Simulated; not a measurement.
**Preparing CsCaF3 (Pm-3m) as a host crystal**

Aim: the runs on the perfect crystal CsCaF3 (Pm-3m) that a defect calculation needs first.

Method: plane-wave PAW DFT, PBEsol; relaxation of the defect-free supercell from random displacements, a test of the host's stability.

**1. Set-up**

Symmetry: Pm-3m, No. 221, cubic system. The conventional cell has a = 4.494 Å, b = 4.494 Å, c = 4.494 Å, α = 90.00°, β = 90.00°, γ = 90.00°. Nearest to Cs lie 12 F at 3.18 Å. Nearest to Ca lie 6 F at 2.25 Å. F has 2 Ca at 2.25 Å and 4 Cs at 3.18 Å nearest. Farther neighbours and most contacts between anions are not listed.

**2. Defect free supercell relaxed from displaced atoms**

The input displaces the atoms at random before the relaxation, so that it can leave a symmetric saddle if there is one.

pristine.rattled/input.yaml reads:

```yaml
crystal:
  lattice:
    - [8.9874652197, 0.0, 0.0]
    - [0.0, 8.9874652197, 0.0]
    - [0.0, 0.0, 8.9874652197]
  atoms:
    - { symbol: Cs, position: [0.0, 0.0, 0.0] }
    - { symbol: Ca, position: [0.25, 0.25, 0.25] }
    - { symbol: F, position: [0.0, 0.25, 0.25] }
    - { symbol: F, position: [0.25, 0.0, 0.25] }
    - { symbol: F, position: [0.25, 0.25, 0.0] }
    - { symbol: Cs, position: [0.0, 0.0, 0.5] }
    - { symbol: Ca, position: [0.25, 0.25, 0.75] }
    - { symbol: F, position: [0.0, 0.25, 0.75] }
    - { symbol: F, position: [0.25, 0.0, 0.75] }
    - { symbol: F, position: [0.25, 0.25, 0.5] }
    - { symbol: Cs, position: [0.0, 0.5, 0.0] }
    - { symbol: Ca, position: [0.25, 0.75, 0.25] }
    - { symbol: F, position: [0.0, 0.75, 0.25] }
    - { symbol: F, position: [0.25, 0.5, 0.25] }
    - { symbol: F, position: [0.25, 0.75, 0.0] }
    - { symbol: Cs, position: [0.0, 0.5, 0.5] }
    - { symbol: Ca, position: [0.25, 0.75, 0.75] }
    - { symbol: F, position: [0.0, 0.75, 0.75] }
    - { symbol: F, position: [0.25, 0.5, 0.75] }
    - { symbol: F, position: [0.25, 0.75, 0.5] }
    - { symbol: Cs, position: [0.5, 0.0, 0.0] }
    - { symbol: Ca, position: [0.75, 0.25, 0.25] }
    - { symbol: F, position: [0.5, 0.25, 0.25] }
    - { symbol: F, position: [0.75, 0.0, 0.25] }
    - { symbol: F, position: [0.75, 0.25, 0.0] }
    - { symbol: Cs, position: [0.5, 0.0, 0.5] }
    - { symbol: Ca, position: [0.75, 0.25, 0.75] }
    - { symbol: F, position: [0.5, 0.25, 0.75] }
    - { symbol: F, position: [0.75, 0.0, 0.75] }
    - { symbol: F, position: [0.75, 0.25, 0.5] }
    - { symbol: Cs, position: [0.5, 0.5, 0.0] }
    - { symbol: Ca, position: [0.75, 0.75, 0.25] }
    - { symbol: F, position: [0.5, 0.75, 0.25] }
    - { symbol: F, position: [0.75, 0.5, 0.25] }
    - { symbol: F, position: [0.75, 0.75, 0.0] }
    - { symbol: Cs, position: [0.5, 0.5, 0.5] }
    - { symbol: Ca, position: [0.75, 0.75, 0.75] }
    - { symbol: F, position: [0.5, 0.75, 0.75] }
    - { symbol: F, position: [0.75, 0.5, 0.75] }
    - { symbol: F, position: [0.75, 0.75, 0.5] }
basis:
  ecutwfc: 420
  xc_grid: 2
hamiltonian:
  xc: pbesol
kpoints:
  mp_grid: { grid: [1, 1, 1] }
scf:
  occupations: { method: fermi_dirac, width: 0.01 }
  max_iter: 100
  lower_state_search: "off"
output:
  forces: true
relax:
  f_tol: 0.015
  max_steps: 120
  random_displacement: { amplitude: 0.06, seed: 4066 }
checkpoint:
  write: "../pristine.rattled.run"
  compress: false
  write_wavefunctions: false
  write_every: 100000
```

Started as:

```console
dft run input.yaml --threads 8 --pin off --max-ram 15073MiB --backend cpu --events-out ev --progress --plain --runs-dir out
```

Numbers of over 12 decimals in the logs are rounded to 6 here.

Log:

```text
[... repeated set-up lines and file paths are left out, and long positions are rounded to six places ...]
Engine: dft, x86_64-unknown-linux-gnu
Pseudopotentials: kind: paw
Pseudopotential: Cs, paw, valence charge 9, recommended cutoff 420 eV (normal), Cs.paw
Pseudopotential: Ca, paw, valence charge 10, recommended cutoff 420 eV (normal), Ca.paw
Pseudopotential: F, paw, valence charge 7, recommended cutoff 420 eV (normal), F.paw
Functional definition: PBEsol
  exchange = pbesol_x
  correlation = pbesol_c
Crystal: 40 atoms, lattice volume = 725.958 Å³
Basis set: ecut = 420 eV, 14147 PW (Γ), exchange–correlation on 128×128×128 points (8 copies of the dense FFT grid, shifted against one another)
Bands: 200, of which v1, the nominal top of the filled ones, is band 160 counted from 1 (159 counted from 0)
Symmetry: 1 space group operations
k-points: 1
Non-local potential: Cs, projectors of the file, l = 0: 3, l = 1: 2, l = 2: 2, l = 3: 2
Non-local potential: Ca, projectors of the file, l = 0: 3, l = 1: 2, l = 2: 2
Non-local potential: F, projectors of the file, l = 0: 2, l = 1: 2, l = 2: 1
PAW form: soft (Blöchl's): semilocal exchange-correlation on the pseudo side does not see the compensation charge
PAW frozen core: Cs, regenerated for the run's functional, and the local potential with it (the file was generated under x = pbe(κ = 0.804, μ = 0.219515), c = pbe(β = 0.066725))
PAW frozen core: Ca, regenerated for the run's functional, and the local potential with it (the file was generated under x = pbe(κ = 0.804, μ = 0.219515), c = pbe(β = 0.066725))
PAW frozen core: F, regenerated for the run's functional, and the local potential with it (the file was generated under x = pbe(κ = 0.804, μ = 0.219515), c = pbe(β = 0.066725))
PAW one-centre angular grid: Cs, 194 points (default); XC on 64 Gauss nodes
PAW one-centre angular grid: Ca, 110 points (default); XC on 64 Gauss nodes
PAW one-centre angular grid: F, 110 points (default); XC on 64 Gauss nodes
Initial density: superposition of atomic densities (neutral atoms: chi_scale 0, normalization atom), corrected by the library's trained network
Initial wavefunctions: pseudopotential atomic-orbital guess
Functional: x = pbesol(κ = 0.804, μ = 0.123457), c = pbesol(β = 0.046)
SCF iter   1: F=—  HF=-78318.266899 eV  |F-HF|=—  |Δ(HF+E_count)|=         —  Δρ=1.12e-2  dr2=5.70e-1  ethr=1.77e-3  ⟨swp⟩=10.0  Hψ=1043  notcnv=0  defer=4
preconditioner: auto → Resta (q_TF=auto, 2.380 Å⁻¹)  ε∞=3.1  [insulator: Δε(μ)=6.749 eV  Ē_g=16.469 eV  σ=0.010 eV  W_gap=1.00  n_scr=170 (ndim 8)  ℏωp=24.0 eV  f_vac=0.026  D(μ)=0.00/eV (n_scr^D=0)  ε∞_Penn≈3.1]
SCF iter   2: F=—  HF=-78318.116805 eV  |F-HF|=—  |Δ(HF+E_count)|=   1.50e-1  Δρ=2.63e-3  dr2=2.44e-2  ethr=1.78e-4  ⟨swp⟩=2.0  Hψ=388  notcnv=0  defer=34
SCF iter   3: F=—  HF=-78318.111456 eV  |F-HF|=—  |Δ(HF+E_count)|=   5.35e-3  Δρ=7.28e-4  dr2=3.51e-3  ethr=7.61e-6  ⟨swp⟩=3.0  Hψ=313  notcnv=0  defer=34
SCF iter   4: F=—  HF=-78318.111023 eV  |F-HF|=—  |Δ(HF+E_count)|=   4.32e-4  Δρ=1.61e-4  dr2=1.54e-4  ethr=1.10e-6  ⟨swp⟩=2.0  Hψ=366  notcnv=0  defer=34
SCF iter   5: F=—  HF=-78318.111150 eV  |F-HF|=—  |Δ(HF+E_count)|=   1.27e-4  Δρ=9.12e-5  dr2=3.62e-5  ethr=4.80e-8  ⟨swp⟩=2.0  Hψ=318  notcnv=0  defer=34
SCF iter   6: F=-78318.111146 eV  HF=-78318.111144 eV  |F-HF|=1.65e-6  |Δ(HF+E_count)|=   5.55e-6  Δρ=1.84e-5  dr2=1.48e-6  ethr=1.76e-9  ⟨swp⟩=2.0  Hψ=661  notcnv=0
SCF 1 converged in 6 iterations: F = -78318.111146 eV  dr2 = 1.48e-6
  greatest PAW one-centre occupation: 0.996 electrons in one spin orbital (limit 2), on the Ca atom at site 31 (counted from 0), in its partial waves of l = 0
relax step   1: F+E_penalty+E_count = -78318.11114608 eV  Δ(F+E_penalty+E_count) = +0.000e0 eV  max|allowed force component| = 7.598e-1 eV/Å  Δτ_max = 0.0000 Å  (6 SCF iters, dr2 threshold 5.63e-6 eV, accepted)
[... the SCF cycles and remarks between the steps are left out from here to the last step ...]
relax step   2: F+E_penalty+E_count = -78318.26970076 eV  Δ(F+E_penalty+E_count) = -1.586e-1 eV  max|allowed force component| = 3.427e-1 eV/Å  Δτ_max = 0.1889 Å  (6 SCF iters, dr2 threshold 3.61e-5 eV, accepted)
relax step   3: F+E_penalty+E_count = -78318.42466228 eV  Δ(F+E_penalty+E_count) = -1.550e-1 eV  max|allowed force component| = 9.882e-3 eV/Å  Δτ_max = 0.1293 Å  (7 SCF iters, dr2 threshold 7.34e-6 eV, accepted)
iter 1 solved again at ethr=1.04e-9 eV; its pass at ethr=3.10e-3 eV (dr2=3.33e-6 eV) is discarded
SCF iter   1: F=—  HF=-78318.430767 eV  |F-HF|=—  |Δ(HF+E_count)|=         —  Δρ=2.85e-5  dr2=3.37e-6  ethr=1.04e-9  ⟨swp⟩=2.0  Hψ=473  notcnv=0  defer=34
SCF iter   2: F=—  HF=-78318.424664 eV  |F-HF|=—  |Δ(HF+E_count)|=   6.10e-3  Δρ=1.03e-5  dr2=4.62e-7  ethr=1.04e-9  ⟨swp⟩=3.0  Hψ=329  notcnv=0  defer=34
SCF iter   3: F=-78318.424664 eV  HF=-78318.424664 eV  |F-HF|=1.33e-7  |Δ(HF+E_count)|=   1.13e-8  Δρ=4.11e-6  dr2=7.17e-8  ethr=3.13e-11  ⟨swp⟩=4.0  Hψ=539  notcnv=0
SCF 4 converged in 3 iterations: F = -78318.424664 eV  dr2 = 7.17e-8
relax step   4: F+E_penalty+E_count = -78318.42466378 eV  Δ(F+E_penalty+E_count) = -1.500e-6 eV  max|allowed force component| = 9.886e-3 eV/Å  Δτ_max = 0.0000 Å  (3 SCF iters, accepted)
SCF converged after 3 iterations
Free energy (F): -78318.424664 eV
Harris-Foulkes:  -78318.424664 eV  (|F-HF|=1.33e-7)
Internal energy: -78318.424664 eV  (E = F + TS)
E sigma→0 (E₀):  -78318.424664 eV
Fermi energy:    6.268900 eV
--- Per-component energies (eV) ---
  E_band       = -1970.239485
  E_kinetic    = 8339.536224
  E_local      = -22853.111130  (includes V_loc(G=0)·N_el)
  E_nonlocal   = 2536.008601
  E_hartree    = 8558.002690
  E_xc         = -4380.091714
  E_vxc        = -4838.016733  (∫ρ·V_xc dr)
  E_paw        = -51209.413182  (= ΣΔE_a)
  E_vpaw       = -2270.723910  (= ΣTr[D̂ρ^β])
  E_aug_tail   = 0.048827  (compensation charges beyond the density's cutoff)
  E_ewald      = -19312.527238
  E_core_change = 3.122258  (= ΣΔE_core)
  E_smearing   = -0.000000  (= −TS)
  E_closure    = 0.000000  (closes the sum)
  Σ components = -78318.424664   (vs F -78318.424664, Δ=0.00e0)
--- Forces (eV/Å), atoms counted from 1 ---
  atom   1  Cs     0.00898775    -0.00407390     0.00339156
  atom   2  Ca    -0.00456154    -0.00087761    -0.00242988
  atom   3  F      0.00259577     0.00011395     0.00597649
  atom   4  F     -0.00136750    -0.00148132     0.00835245
  atom   5  F      0.00190695     0.00507997     0.00066920
  atom   6  Cs    -0.00394850     0.00594300    -0.00212865
  atom   7  Ca    -0.00241656    -0.00623598     0.00298789
  atom   8  F      0.00135602     0.00173336    -0.00383764
  atom   9  F      0.00321415    -0.00147679    -0.00585473
  atom  10  F      0.00373070     0.00070953     0.00053662
  atom  11  Cs    -0.00259683     0.00417259    -0.00446598
  atom  12  Ca     0.00522331     0.00480851    -0.00377177
  atom  13  F      0.00275537    -0.00020527     0.00297734
  atom  14  F     -0.00473260     0.00487118     0.00202060
  atom  15  F      0.00361413    -0.00541262    -0.00036218
  atom  16  Cs    -0.00793247    -0.00774090     0.00339088
  atom  17  Ca    -0.00377697     0.00560961    -0.00034688
  atom  18  F     -0.00186930    -0.00065821     0.00214442
  atom  19  F      0.00261004     0.00232448    -0.00202139
  atom  20  F     -0.00000954    -0.00293187     0.00303375
  atom  21  Cs    -0.00573603     0.00207561     0.00544224
  atom  22  Ca    -0.00762106    -0.00988601    -0.00792811
  atom  23  F     -0.00297282     0.00366477     0.00412483
  atom  24  F      0.00624172    -0.00019012     0.00288257
  atom  25  F      0.00328605     0.00278897     0.00174260
  atom  26  Cs     0.00872784     0.00651284    -0.00469234
  atom  27  Ca    -0.00149313    -0.00705397     0.00302616
  atom  28  F     -0.00467179     0.00200317    -0.00148360
  atom  29  F     -0.00095911     0.00344498    -0.00474923
  atom  30  F     -0.00209205     0.00068612    -0.00476092
  atom  31  Cs     0.00261633    -0.00564219    -0.00109745
  atom  32  Ca    -0.00973895     0.00335422     0.00565693
  atom  33  F     -0.00107776    -0.00049691    -0.00055961
  atom  34  F      0.00596692    -0.00151127    -0.00368700
  atom  35  F      0.00365506     0.00222798    -0.00159118
  atom  36  Cs     0.00866554    -0.00883374     0.00112749
  atom  37  Ca    -0.00600665     0.00623889    -0.00525676
  atom  38  F     -0.00268626    -0.00076448     0.00360374
  atom  39  F     -0.00221979    -0.00385378    -0.00166675
  atom  40  F      0.00536035     0.00095051    -0.00037186
  max |Σ_I F_I| component: 2.68e-5 eV/Å
--- Relaxed structure (4 steps of the walk, 4 accepted, 0 SCFs on fresh bases) ---
  F+E_penalty+E_count = -78318.42466378 eV   max|allowed force component| = 9.886e-3 eV/Å
  atoms:
    - { symbol: Cs, position: [-0.000462, 0.001182, -0.000336] }
    - { symbol: Ca, position: [0.250294, 0.250563, 0.249795] }
    - { symbol: F, position: [0.000140, 0.251122, 0.248995] }
    - { symbol: F, position: [0.249937, 0.000680, 0.249284] }
    - { symbol: F, position: [0.250284, 0.250554, -0.000186] }
    - { symbol: Cs, position: [0.000221, 0.000499, 0.500110] }
    - { symbol: Ca, position: [0.250193, 0.250813, 0.749874] }
    - { symbol: F, position: [0.000158, 0.250628, 0.750627] }
    - { symbol: F, position: [0.249901, 0.000775, 0.750203] }
    - { symbol: F, position: [0.249301, 0.250581, 0.499826] }
    - { symbol: Cs, position: [0.000237, 0.500321, 0.000177] }
    - { symbol: Ca, position: [0.249943, 0.750762, 0.249704] }
    - { symbol: F, position: [-4.967425804442933e-5, 0.750363, 0.249891] }
    - { symbol: F, position: [0.250763, 0.500635, 0.249733] }
    - { symbol: F, position: [0.249632, 0.750936, -0.000177] }
    - { symbol: Cs, position: [0.000534, 0.501161, 0.499771] }
    - { symbol: Ca, position: [0.250165, 0.750754, 0.749999] }
    - { symbol: F, position: [0.000220, 0.750798, 0.749296] }
    - { symbol: F, position: [0.249866, 0.500767, 0.749998] }
    - { symbol: F, position: [0.250016, 0.751089, 0.499782] }
    - { symbol: Cs, position: [0.500487, 0.000793, -0.000337] }
    - { symbol: Ca, position: [0.750178, 0.250934, 0.250262] }
    - { symbol: F, position: [0.500198, 0.250312, 0.250045] }
    - { symbol: F, position: [0.749786, 0.000811, 0.249688] }
    - { symbol: F, position: [0.749522, 0.251025, 7.127753628354583e-5] }
    - { symbol: Cs, position: [0.499696, 0.000348, 0.500143] }
    - { symbol: Ca, position: [0.750183, 0.250925, 0.749976] }
    - { symbol: F, position: [0.500208, 0.250734, 0.749539] }
    - { symbol: F, position: [0.750308, 0.000676, 0.750702] }
    - { symbol: F, position: [0.750822, 0.250466, 0.500164] }
    - { symbol: Cs, position: [0.500041, 0.500979, 9.711555457566101e-5] }
    - { symbol: Ca, position: [0.750068, 0.750808, 0.249903] }
    - { symbol: F, position: [0.499959, 0.750902, 0.249876] }
    - { symbol: F, position: [0.749293, 0.500857, 0.250741] }
    - { symbol: F, position: [0.749742, 0.750100, -1.434861517040505e-5] }
    - { symbol: Cs, position: [0.499698, 0.501348, 0.499777] }
    - { symbol: Ca, position: [0.750308, 0.750602, 0.750030] }
    - { symbol: F, position: [0.500180, 0.750667, 0.749493] }
    - { symbol: F, position: [0.750545, 0.500819, 0.749980] }
    - { symbol: F, position: [0.749543, 0.750956, 0.499973] }
```

The job ended after 3.9 s (8 threads of Intel Xeon 6975P-C (Granite Rapids), shared host; peak memory 0.85 GiB).

Step by step:

| step | energy less that of the first step (eV) | largest force component (eV/Å) |
| --- | --- | --- |
| 1 | 0.0000 | 0.7598 |
| 2 | -0.1586 | 0.3427 |
| 3 | -0.3135 | 0.0099 |
| 4 | -0.3135 | 0.0099 |

The atoms that moved most (Å, from the sites as typed, ahead of the random displacement, the mean shift of all atoms taken out):

| atom | dx | dy | dz | length |
| --- | --- | --- | --- | --- |
| F34 | -0.007 | 0.001 | 0.007 | 0.010 |
| F3 | 0.001 | 0.003 | -0.008 | 0.009 |
| F30 | 0.007 | -0.003 | 0.002 | 0.008 |
| F29 | 0.002 | -0.001 | 0.007 | 0.007 |
| F10 | -0.007 | -0.002 | -0.001 | 0.007 |
| F14 | 0.006 | -0.001 | -0.002 | 0.007 |
| F8 | 0.001 | -0.001 | 0.006 | 0.007 |
| F35 | -0.003 | -0.006 | 0.001 | 0.007 |

The relaxed structure:

```xyz
40
Lattice="8.9875 0.0000 0.0000 0.0000 8.9875 0.0000 0.0000 0.0000 8.9875" Properties=species:S:1:pos:R:3 pbc="T T T"
Cs   -0.0042    0.0106   -0.0030
Ca    2.2495    2.2519    2.2450
F     0.0013    2.2570    2.2378
F     2.2463    0.0061    2.2404
F     2.2494    2.2518   -0.0017
Cs    0.0020    0.0045    4.4947
Ca    2.2486    2.2542    6.7395
F     0.0014    2.2525    6.7462
F     2.2460    0.0070    6.7424
F     2.2406    2.2521    4.4922
Cs    0.0021    4.4966    0.0016
Ca    2.2464    6.7474    2.2442
F    -0.0004    6.7439    2.2459
F     2.2537    4.4994    2.2445
F     2.2436    6.7490   -0.0016
Cs    0.0048    4.5042    4.4917
Ca    2.2483    6.7474    6.7406
F     0.0020    6.7478    6.7343
F     2.2457    4.5006    6.7406
F     2.2470    6.7504    4.4918
Cs    4.4981    0.0071   -0.0030
Ca    6.7422    2.2553    2.2492
F     4.4955    2.2497    2.2473
F     6.7387    0.0073    2.2441
F     6.7363    2.2561    0.0006
Cs    4.4910    0.0031    4.4950
Ca    6.7422    2.2552    6.7404
F     4.4956    2.2535    6.7365
F     6.7434    0.0061    6.7469
F     6.7480    2.2511    4.4952
Cs    4.4941    4.5025    0.0009
Ca    6.7412    6.7479    2.2460
F     4.4934    6.7487    2.2458
F     6.7342    4.5014    2.2535
F     6.7383    6.7415   -0.0001
Cs    4.4910    4.5058    4.4917
Ca    6.7434    6.7460    6.7409
F     4.4953    6.7466    6.7360
F     6.7455    4.5011    6.7404
F     6.7365    6.7492    4.4935
```

The relaxation ends 7.8 meV an atom lower than the displaced start, with a largest force component of 0.0099 eV/Å.

**3. Outcome**

| Quantity | Value |
| --- | --- |
| symmetric supercell less the displaced and relaxed one | 0.000 eV |

**Reading.** The energy fell by 0.314 eV from the randomly displaced start; against the sites as typed, F34 ends farthest off, by 0.01 Å, once the mean shift is taken out. The displaced cell ends within 0.01 eV of the symmetric one, so no lower structure shows in this supercell. All at zero temperature.

[Logs are printed without paths, hosts, clocks, repeated set-up lines and the standing remarks that a program may print on its own settings, such as how far it seeks lower states.]

[Hosts, paths, dates, database ids (printed as entryN), source tags and the programs' standing remarks are cut or masked in the printed files.]

[Runs of the host that timed out are not shown.]

[For some hosts the program warned that the k-mesh of the response run may be too coarse for force constants and the static dielectric constant; such warnings are not always shown.]
